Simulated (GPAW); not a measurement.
# Quasiparticle gap of AgBr (Fm-3m) in GPAW

How does a plane-wave GW calculation on AgBr (Fm-3m) run from the first input to the gap?

Program: GPAW 26.7.0. Level of theory: PBE and many-body steps on it, plane waves. Results are calculated unless marked as measured.

The database entry behind the starting cell differs from later determinations by our own check (about 0.6 % short of the room-temperature cell), so it need not match the best structure at ambient conditions.

## (1) The structure

Symmetry: Fm-3m, No. 225, cubic system. Conventional cell: a = 5.740 Å, b = 5.740 Å, c = 5.740 Å, α = 90.00°, β = 90.00°, γ = 90.00°. Nearest to Ag lie 6 Br at 2.87 Å. Nearest to Br lie 6 Ag at 2.87 Å. Farther neighbours and most contacts between anions are not listed.

The cell and positions come from the Crystallography Open Database and are kept as given unless a step says otherwise.

## (2) Ground state

This step: GPAW 26.7.0; DFT, PBE, plane waves, PAW.

The ground-state density comes first.

run.py reads:

```python
import json
import numpy as np
from gpaw.mpi import world
from ase import Atoms
from gpaw import GPAW, PW, FermiDirac

atoms = Atoms(['Ag', 'Br'],
    cell=[[0.0000000000, 2.8701500000, 2.8701500000],
      [2.8701500000, 0.0000000000, 2.8701500000],
      [2.8701500000, 2.8701500000, 0.0000000000]],
    scaled_positions=[[0.0000000000, 0.0000000000, 0.0000000000],
      [0.5000000000, 0.5000000000, 0.5000000000]],
    pbc=(True, True, True))
calc = GPAW(mode=PW(450),
    xc='PBE',
    kpts={'size': (8, 8, 8), 'gamma': True},
    occupations=FermiDirac(0.001),
    nbands=-7,
    convergence={'density': 1e-6, 'bands': -3},
    maxiter=100,
    txt='gs.txt')
atoms.calc = calc
res = {'energy': atoms.get_potential_energy()}
kpts = calc.get_ibz_k_points()
res['kpts'] = kpts
res['eigenvalues'] = [calc.get_eigenvalues(kpt=k) for k in range(len(kpts))]
res['n_electrons'] = calc.get_number_of_electrons()
calc.write('gs.gpw')

if world.rank == 0:
    with open('result.json', 'w') as f:
        json.dump(res, f, default=lambda x: x.tolist())
```

Command:

```sh
$ mpirun -n 4 gpaw python run.py
```

Numbers of over 12 decimals in the logs are rounded to 6 here.

The log of the run:

```text
__  _  _
 | _ |_)|_||  |
 |__||  | ||/\| - 26.7.0

Input parameters:
  mode=PW(ecut=450.000000),
  convergence={'density': 1e-06, 'bands': -3},
  kpts=MonkhorstPack(size=(8, 8, 8), gamma=True),
  maxiter=100,
  nbands=-7,
  occupations=Occupations(name='fermi-dirac', width=0.001, fixmagmom=False),
  xc=XC(name='PBE')
  [... matrices ...]
Diagonalizing LCAO Hamiltonian
Converting LCAO to pw mode

                Br

       Ag

Atoms  # Å, Bohr magnetons
|   | symbol |        x |        y |        z |    initial magnetic moments |
| 0 |     Ag | 0.000000 | 0.000000 | 0.000000 | ( 0.0000,  0.0000,  0.0000) |
| 1 |     Br | 2.870150 | 2.870150 | 2.870150 | ( 0.0000,  0.0000,  0.0000) |

Unit cell  # Å
| periodic |        x |        y |        z |  lengths |    angles |
|      yes | 0.000000 | 2.870150 | 2.870150 | 4.059005 | 60.000000 |
|      yes | 2.870150 | 0.000000 | 2.870150 | 4.059005 | 60.000000 |
|      yes | 2.870150 | 2.870150 | 0.000000 | 4.059005 | 60.000000 |

Number of symmetries: 48
Symmetry operations  # r_c * U_cc + t_c -> r_c
|    | kind |            matrix            |
|  0 |  σ   |  1, 0, 0,  1, 0,-1,  1,-1, 0 |
|  1 |  C2  |  1, 0, 0,  1,-1, 0,  1, 0,-1 |
|  2 |  E   |  1, 0, 0,  0, 1, 0,  0, 0, 1 |
|  3 |  σ   |  1, 0, 0,  0, 0, 1,  0, 1, 0 |
|  4 |  C4  |  1, 0,-1,  1, 0, 0,  1,-1, 0 |
|  5 |  S6  |  1, 0,-1,  1,-1, 0,  1, 0, 0 |
|  6 |  σ   |  1, 0,-1,  0, 1,-1,  0, 0,-1 |
|  7 |  C3  |  1, 0,-1,  0, 0,-1,  0, 1,-1 |
|  8 |  S6  |  1,-1, 0,  1, 0, 0,  1, 0,-1 |
|  9 |  C4  |  1,-1, 0,  1, 0,-1,  1, 0, 0 |
| 10 |  C3  |  1,-1, 0,  0,-1, 1,  0,-1, 0 |
| 11 |  σ   |  1,-1, 0,  0,-1, 0,  0,-1, 1 |
| 12 |  σ   |  0, 1, 0,  1, 0, 0,  0, 0, 1 |
| 13 |  C4  |  0, 1, 0,  0, 1,-1, -1, 1, 0 |
| 14 |  C3  |  0, 1, 0,  0, 0, 1,  1, 0, 0 |
| 15 |  S6  |  0, 1, 0, -1, 1, 0,  0, 1,-1 |
| 16 |  C2  |  0, 1,-1,  1, 0,-1,  0, 0,-1 |
| 17 |  σ   |  0, 1,-1,  0, 1, 0, -1, 1, 0 |
| 18 |  S4  |  0, 1,-1,  0, 0,-1,  1, 0,-1 |
| 19 |  C4  |  0, 1,-1, -1, 1, 0,  0, 1, 0 |
| 20 |  C3  |  0, 0, 1,  1, 0, 0,  0, 1, 0 |
| 21 |  σ   |  0, 0, 1,  0, 1, 0,  1, 0, 0 |
| 22 |  S6  |  0, 0, 1,  0,-1, 1, -1, 0, 1 |
| 23 |  C4  |  0, 0, 1, -1, 0, 1,  0,-1, 1 |
| 24 |  S4  |  0, 0,-1,  1, 0,-1,  0, 1,-1 |
| 25 |  C3  |  0, 0,-1,  0, 1,-1,  1, 0,-1 |
| 26 |  C2  |  0, 0,-1,  0,-1, 0, -1, 0, 0 |
| 27 |  S6  |  0, 0,-1, -1, 0, 0,  0,-1, 0 |
| 28 |  S4  |  0,-1, 1,  1,-1, 0,  0,-1, 0 |
| 29 |  C4  |  0,-1, 1,  0, 0, 1, -1, 0, 1 |
| 30 |  C2  |  0,-1, 1,  0,-1, 0,  1,-1, 0 |
| 31 |  σ   |  0,-1, 1, -1, 0, 1,  0, 0, 1 |
| 32 |  C3  |  0,-1, 0,  1,-1, 0,  0,-1, 1 |
| 33 |  S6  |  0,-1, 0,  0, 0,-1, -1, 0, 0 |
| 34 |  S4  |  0,-1, 0,  0,-1, 1,  1,-1, 0 |
| 35 |  C2  |  0,-1, 0, -1, 0, 0,  0, 0,-1 |
| 36 |  C2  | -1, 1, 0,  0, 1, 0,  0, 1,-1 |
| 37 |  S6  | -1, 1, 0,  0, 1,-1,  0, 1, 0 |
| 38 |  S4  | -1, 1, 0, -1, 0, 1, -1, 0, 0 |
| 39 |  C3  | -1, 1, 0, -1, 0, 0, -1, 0, 1 |
| 40 |  S6  | -1, 0, 1,  0, 0, 1,  0,-1, 1 |
| 41 |  C2  | -1, 0, 1,  0,-1, 1,  0, 0, 1 |
| 42 |  C3  | -1, 0, 1, -1, 1, 0, -1, 0, 0 |
| 43 |  S4  | -1, 0, 1, -1, 0, 0, -1, 1, 0 |
| 44 |  C2  | -1, 0, 0,  0, 0,-1,  0,-1, 0 |
| 45 |  i   | -1, 0, 0,  0,-1, 0,  0, 0,-1 |
| 46 |  σ   | -1, 0, 0, -1, 1, 0, -1, 0, 1 |
| 47 |  C2  | -1, 0, 0, -1, 0, 1, -1, 1, 0 |

BZ-sampling:
  Number of BZ points: 512
  Number of IBZ points: 29

  Monkhorst-Pack size: [8, 8, 8]
  Monkhorst-Pack shift: [0.0625, 0.0625, 0.0625]

K-points  # in reciprocal-cell coordinates
|     |                                coordinates |     weight |
|   0 | (  0.00000000,   0.00000000,   0.00000000) | 0.00195312 |
|   1 | (  0.12500000,   0.12500000,   0.00000000) | 0.01171875 |
|   2 | (  0.12500000,   0.12500000,   0.12500000) | 0.01562500 |
|   3 | (  0.25000000,   0.12500000,   0.12500000) | 0.02343750 |
|   4 | (  0.25000000,   0.25000000,   0.00000000) | 0.01171875 |
|   5 | (  0.25000000,   0.25000000,   0.12500000) | 0.04687500 |
|   6 | (  0.25000000,   0.25000000,   0.25000000) | 0.01562500 |
|   7 | (  0.37500000,   0.25000000,  -0.37500000) | 0.04687500 |
|   8 | (  0.37500000,   0.25000000,   0.12500000) | 0.04687500 |
|   9 | (  0.37500000,   0.25000000,   0.25000000) | 0.04687500 |
| ... |                                            |            |
|  28 | (  0.50000000,   0.50000000,   0.50000000) | 0.00781250 |

Plane wave coefficients: 1036
Cutoff: 450.000000 eV

Spin-components: 1 (collinear spins)
Bands:           19
Projectors:      11
Spin-degeneracy: 2
Datatype:        complex128

  Storage: CPU
  Wave functions: 8_507_440 bytes (2_126_860 per core)
  Projectors: 9_850_720 bytes (2_462_680 per core)
  [... matrices ...]
Parallelization:
  kpt:    4
  domain: 1
  band:   1

Density:
  Valence electrons: 24.0
  Components: 1
  Grid points: [20 20 20]
  Charge: 0.0  # |e|

Potential:
  Grid points: [20 20 20]

species:
  Ag:
    name:    Silver
    Z:       47.0
    valence: 17
    core:    30
    charge:  0.0  # [|e|]
    compensation charges:
      type: gauss
      rc: 0.40  # [Å]
      lmax: 2
    cutoffs:
      filter: 2.35  # [Å]
      core: 2.19  # [Å]
    projectors
    | kind |    occ | energy [eV] | rcut [Å] |
    |   5s |  1.000 |      -4.401 |    1.286 |
    |   4p |  6.000 |     -58.577 |    1.328 |
    |   5p |  0.000 |      -0.738 |    1.328 |
    |   4d | 10.000 |      -7.446 |    1.180 |
    |    s |        |      22.811 |    1.286 |
    |    d |        |      19.766 |    1.180 |

    Using partial waves for Ag as LCAO basis

  Br:
    name:    Bromine
    Z:       35.0
    valence: 7
    core:    28
    charge:  0.0  # [|e|]
    compensation charges:
      type: gauss
      rc: 0.35  # [Å]
      lmax: 2
    cutoffs:
      filter: 1.98  # [Å]
      core: 2.38  # [Å]
    projectors
    | kind |    occ | energy [eV] | rcut [Å] |
    |   4s |  2.000 |     -20.121 |    1.111 |
    |   4p |  5.000 |      -7.861 |    1.111 |
    |    s |        |       7.091 |    1.111 |
    |    p |        |      19.351 |    1.111 |
    |    d |        |       0.000 |    1.111 |

    Using partial waves for Br as LCAO basis

Reference energy: -215500.074083  # eV

eigensolver:
  PPCG
  Converge bands: -3
  niter=2

density mixing:
  MSR1-Mixer
  Pratt-step length: 0.05
  Maximum mixing coefficient: 0.75
  Old densities: 10
  SVD Regularization: 0.005
  Good broyden scale: 1.0
  Trust region scale: 1.0
  Backstep threshold: 4.0
  History deletion threshold: 6.0
  Fourier metric: weight=20.0, sigma=0.015

occupation numbers:
  Fermi-Dirac:
    width: 0.0010  # eV

poisson solver:
  ecut: 3600.000000  # eV

xc functional:
  name: PBE with 2 nearest neighbor stencil

Initialization done in: 1.319 s

convergence criteria:
- Maximum integral of absolute [dens]ity change: 1e-06 electrons / valence electron
- Maximum [total energy] change in last 3 cyles: 0.0005 eV / valence electron
- Maximum integral of absolute [eigenst]ate change: 4e-08 eV^2 / valence electron
maximum number of iterations: 100

SCF iterations
|iter     |     time |      energy | eigst |  dens |
|iter:   1|  |   -5.173755 | +0.75 |       |
|iter:   2|  |   -5.150296 | -1.35 | -1.61 |
|iter:   3|  |   -5.072457 | -2.04 | -1.65 |
|iter:   4|  |   -5.072013 | -3.93 | -2.10 |
|iter:   5|  |   -5.072045c| -4.21 | -2.52 |
|iter:   6|  |   -5.072077c| -5.64 | -3.19 |
|iter:   7|  |   -5.072082c| -6.47 | -3.75 |
|iter:   8|  |   -5.072082c| -7.84c| -4.98 |
|iter:   9|  |   -5.072082c| -8.21c| -5.46 |
|iter:  10|  |   -5.072082c| -9.32c| -6.59c|

Converged in 10 steps
SCF loop duration: 2.487 s (0.249 s/step)
Energy contributions relative to reference atoms: (reference = -215500.074083)
  [... matrices ...]
Energy contributions:
  Kinetic:          12.349638
  Coulomb:         -11.725632
  Zero:              0.021992
  External:          0.000000
  Xc:               -5.718079
  Entropy:          -0.000000
  Spinorbit:         0.000000
  ----------------------------
  Free energy:      -5.072082
  Extrapolated:     -5.072082

dipole moment: (-17.529007, -17.529007, -17.529007)  # |e|*Ang

Fermi level: 4.568
Eigenvalues  # (at kpt = [0.000, 0.000, 0.000])
| band index |      eig [eV] | occ [0-2] |
|          0 |       -49.475 |     2.000 |
|        ... |               |           |
|          4 |         1.374 |     2.000 |
|          5 |         1.374 |     2.000 |
|          6 |         1.374 |     2.000 |
|          7 |         1.375 |     2.000 |
|          8 |         1.375 |     2.000 |
|          9 |         2.213 |     2.000 |
|         10 |         2.213 |     2.000 |
|         11 |         2.213 |     2.000 |
|         12 |         4.828 |     0.000 |
|         13 |        14.096 |     0.000 |
|         14 |        14.096 |     0.000 |
|         15 |        14.096 |     0.000 |
|         16 |        15.360 |     0.000 |
|         17 |        16.012 |     0.000 |
|         18 |        16.012 |     0.000 |

Gap: 0.655 eV
Transition (v -> c):
  (s=0, k=28, n=11, [0.50, 0.50, 0.50]) -> (s=0, k=0, n=12, [0.00, 0.00, 0.00])
Direct/indirect transitions are different
Direct gap: 2.615 eV
Transition at: (s=0, k=0, n=11, [0.00, 0.00, 0.00])
# Writing to gs.gpw (mode='')
  [... matrices ...]
```

The job ended after 5.7 s (4 MPI ranks of Arm Neoverse V1, shared host; peak memory 0.61 GiB).

Numbers from this step:

```
total energy               : -5.072 eV
gap                        : 0.6548 eV
k of the valence top       : 0.5, 0.5, 0.5
k of the conduction bottom : 0, 0, 0
least direct gap           : 2.615 eV
```

The gap is indirect, with the least direct gap 1.96 eV higher.

## (3) Bands along the symmetry lines

The cheap functional maps the bands first; the places of the edges decide which points the dearer methods must see.

run.py reads:

```python
import json
import numpy as np
from gpaw.mpi import world
from gpaw import GPAW

path = [[0.000000, 0.000000, 0.000000],
    [0.062500, 0.000000, 0.062500],
    [0.125000, 0.000000, 0.125000],
    [0.187500, 0.000000, 0.187500],
    [0.250000, 0.000000, 0.250000],
    [0.312500, 0.000000, 0.312500],
    [0.375000, 0.000000, 0.375000],
    [0.437500, 0.000000, 0.437500],
    [0.500000, 0.000000, 0.500000],
    [0.515625, 0.031250, 0.515625],
    [0.531250, 0.062500, 0.531250],
    [0.546875, 0.093750, 0.546875],
    [0.562500, 0.125000, 0.562500],
    [0.578125, 0.156250, 0.578125],
    [0.593750, 0.187500, 0.593750],
    [0.609375, 0.218750, 0.609375],
    [0.625000, 0.250000, 0.625000],
    [0.375000, 0.375000, 0.750000],
    [0.328125, 0.328125, 0.656250],
    [0.281250, 0.281250, 0.562500],
    [0.234375, 0.234375, 0.468750],
    [0.187500, 0.187500, 0.375000],
    [0.140625, 0.140625, 0.281250],
    [0.093750, 0.093750, 0.187500],
    [0.046875, 0.046875, 0.093750],
    [0.000000, 0.000000, 0.000000],
    [0.062500, 0.062500, 0.062500],
    [0.125000, 0.125000, 0.125000],
    [0.187500, 0.187500, 0.187500],
    [0.250000, 0.250000, 0.250000],
    [0.312500, 0.312500, 0.312500],
    [0.375000, 0.375000, 0.375000],
    [0.437500, 0.437500, 0.437500],
    [0.500000, 0.500000, 0.500000],
    [0.500000, 0.468750, 0.531250],
    [0.500000, 0.437500, 0.562500],
    [0.500000, 0.406250, 0.593750],
    [0.500000, 0.375000, 0.625000],
    [0.500000, 0.343750, 0.656250],
    [0.500000, 0.312500, 0.687500],
    [0.500000, 0.281250, 0.718750],
    [0.500000, 0.250000, 0.750000],
    [0.500000, 0.218750, 0.718750],
    [0.500000, 0.187500, 0.687500],
    [0.500000, 0.156250, 0.656250],
    [0.500000, 0.125000, 0.625000],
    [0.500000, 0.093750, 0.593750],
    [0.500000, 0.062500, 0.562500],
    [0.500000, 0.031250, 0.531250],
    [0.500000, 0.000000, 0.500000]]
calc = GPAW('gs.gpw').fixed_density(kpts=path,
    symmetry='off',
    nbands=22,
    convergence={'bands': 18},
    txt='bands.txt')
res = {}
kpts = calc.get_ibz_k_points()
res['kpts'] = kpts
res['eigenvalues'] = [calc.get_eigenvalues(kpt=k) for k in range(len(kpts))]
res['n_electrons'] = calc.get_number_of_electrons()

if world.rank == 0:
    with open('result.json', 'w') as f:
        json.dump(res, f, default=lambda x: x.tolist())
```

Command:

```sh
$ mpirun -n 4 gpaw python run.py
```

The log of the run:

```text
Diagonalizing LCAO Hamiltonian
Converting LCAO to pw mode
convergence criteria:
- Maximum integral of absolute [eigenst]ate change: 4e-08 eV^2 / valence electron
maximum number of iterations: 100

SCF iterations
|iter     |     time |      energy | eigst |  dens |
|iter:   1|  |             | +1.75 |       |
|iter:   2|  |             | -0.04 |       |
|iter:   3|  |             | -1.03 |       |
|iter:   4|  |             | -2.23 |       |
|iter:   5|  |             | -3.88 |       |
|iter:   6|  |             | -5.19 |       |
|iter:   7|  |             | -6.66 |       |
|iter:   8|  |             | -7.65c|       |
SCF steps: 8
  __  _  _
 | _ |_)|_||  |
 |__||  | ||/\| - 26.7.0

Input parameters:
  mode=PW(ecut=450.000000),
  convergence={'bands': 18},
  gpts=array([20, 20, 20]),
  kpts=KPoints(kpts=array([[0.      , 0.      , 0.      ],
         [0.0625  , 0.      , 0.0625  ],
         [0.125   , 0.      , 0.125   ],
         [0.1875  , 0.      , 0.1875  ],
[...]
[0.515625, 0.03125 , 0.515625],
[...]
[0.546875, 0.09375 , 0.546875],
[...]
[0.578125, 0.15625 , 0.578125],
[...]
[0.609375, 0.21875 , 0.609375],
[...]
[0.328125, 0.328125, 0.65625 ],
[...]
[0.234375, 0.234375, 0.46875 ],
[...]
[0.140625, 0.140625, 0.28125 ],
[...]
[0.046875, 0.046875, 0.09375 ],
[...]
[0.5     , 0.0625  , 0.5625  ],
         [0.5     , 0.03125 , 0.53125 ],
         [0.5     , 0.      , 0.5     ]])),
  maxiter=100,
  nbands=22,
  occupations=Occupations(name='fermi-dirac', width=0.001, fixmagmom=False),
  parallel={},
  symmetry=Symmetry(point_group=False, time_reversal=False),
  xc=XC(name='PBE')
```

Run time: 6.2 s. Hardware: 4 MPI ranks; peak memory 0.65 GiB.

Numbers from this step:

- gap: 0.6548 eV
- k of the valence top: 0.5, 0.5, 0.5
- k of the conduction bottom: 0, 0, 0
- least direct gap: 2.615 eV

The gap is 0.655 eV, as in the run before at this level.

The electronic bands at the labelled points (eV, zero at the top of the highest filled band):

```
    point  band 9  band 10  band 11  band 12  band 13  band 14  band 15  band 16
        Γ   -2.80    -1.96    -1.96    -1.96     0.65     9.92     9.92     9.92
  halfway   -2.72    -1.88    -1.88    -1.65     3.27     6.67     7.83     9.48
        X   -2.64    -2.39    -2.39    -2.28     1.58     7.06     9.05    11.06
  halfway   -2.40    -2.34    -2.13    -2.00     2.00     7.06     8.79    10.41
        U   -2.44    -2.22    -2.02    -1.21     2.95     6.82     8.22     9.17
jump to K   -2.44    -2.22    -2.02    -1.21     2.95     6.82     8.22     9.17
  halfway   -2.56    -2.06    -1.80    -0.22     3.77     6.47     7.46     7.79
        Γ   -2.80    -1.96    -1.96    -1.96     0.65     9.92     9.92     9.92
  halfway   -2.65    -2.32    -0.78    -0.78     2.86     7.15     8.23     8.23
        L   -2.49    -2.15     0.00     0.00     3.71     6.58     6.74     6.74
  halfway   -2.48    -2.20    -1.20    -0.62     4.48     5.23     7.81     7.91
        W   -2.37    -2.29    -2.29    -1.54     3.77     7.13     7.66     7.66
  halfway   -2.39    -2.38    -2.33    -1.78     2.44     7.15     8.56     9.11
        X   -2.64    -2.39    -2.39    -2.28     1.58     7.06     9.05    11.06
```

## (4) Empty states on the mesh, 6×6×6 mesh, 258 bands

The sums over transitions need many empty states on a uniform mesh; this step solves for them.

run.py reads:

```python
import json
import numpy as np
from gpaw.mpi import world
from gpaw import GPAW

calc = GPAW('gs.gpw').fixed_density(kpts={'size': (6, 6, 6), 'gamma': True},
    parallel={'domain': 1, 'band': 1},
    txt='nscf.txt')
calc.diagonalize_full_hamiltonian(nbands=258)
calc.write('full.gpw', mode='all')
res = {}
kpts = calc.get_ibz_k_points()
res['kpts'] = kpts
res['eigenvalues'] = [calc.get_eigenvalues(kpt=k) for k in range(len(kpts))]
res['n_electrons'] = calc.get_number_of_electrons()

if world.rank == 0:
    with open('result.json', 'w') as f:
        json.dump(res, f, default=lambda x: x.tolist())
```

Command:

```sh
$ mpirun -n 4 gpaw python run.py
```

The log of the run:

```text
Diagonalizing LCAO Hamiltonian
Converting LCAO to pw mode
convergence criteria:
- Maximum integral of absolute [eigenst]ate change: 4e-08 eV^2 / valence electron
maximum number of iterations: 100

SCF iterations
|iter     |     time |      energy | eigst |  dens |
|iter:   1|  |             | +0.75 |       |
|iter:   2|  |             | -1.06 |       |
|iter:   3|  |             | -2.95 |       |
|iter:   4|  |             | -4.60 |       |
|iter:   5|  |             | -5.94 |       |
|iter:   6|  |             | -7.16 |       |
|iter:   7|  |             | -8.12c|       |
SCF steps: 7
  __  _  _
 | _ |_)|_||  |
 |__||  | ||/\| - 26.7.0

Input parameters:
  mode=PW(ecut=450.000000),
  convergence={'density': 1e-06, 'bands': -3},
  gpts=array([20, 20, 20]),
  kpts=MonkhorstPack(size=(6, 6, 6), gamma=True),
  maxiter=100,
  nbands=19,
  occupations=Occupations(name='fermi-dirac', width=0.001, fixmagmom=False),
  parallel={'domain': 1, 'band': 1},
  xc=XC(name='PBE')
Matrix size: 1013x1013
# Writing to full.gpw (mode='all')
  [... matrices ...]

timing:  # [seconds]
  Total: 5.772  # ━━━━━━━━━━━━━━━━━━━━━━━━━━━━━━━━━━━━━━━━━━━━━━━━━━━━━━━━━━━
```

The job ended after 9.9 s (4 MPI ranks; peak memory 1.1 GiB; 39 s of CPU time).

This step gave:

| Item | Value |
| --- | --- |
| gap | 0.6548 eV |
| k of the valence top | 0.5, 0.5, 0.5 |
| k of the conduction bottom | 0, 0, 0 |
| least direct gap | 2.615 eV |
| k points computed | 16 |
| lowest point of the top converged band, above the valence top | 156.4810 eV |

On this mesh the gap is 0.655 eV.

(Continued in part 2 of 2.)

[Paths, hosts, dates, memory and timing lines, banners, echoed tables and standing remarks are left out of the program output.]

[Logs are printed without paths, hosts, clocks, repeated set-up lines and the standing remarks that a program may print on its own settings, such as how far it seeks lower states.]

[Runs of the session that timed out or met a known fault of the program may be left out.]

[Hosts, paths, dates, database ids (printed as entryN), source tags and the programs' standing remarks are cut or masked in the printed files.]
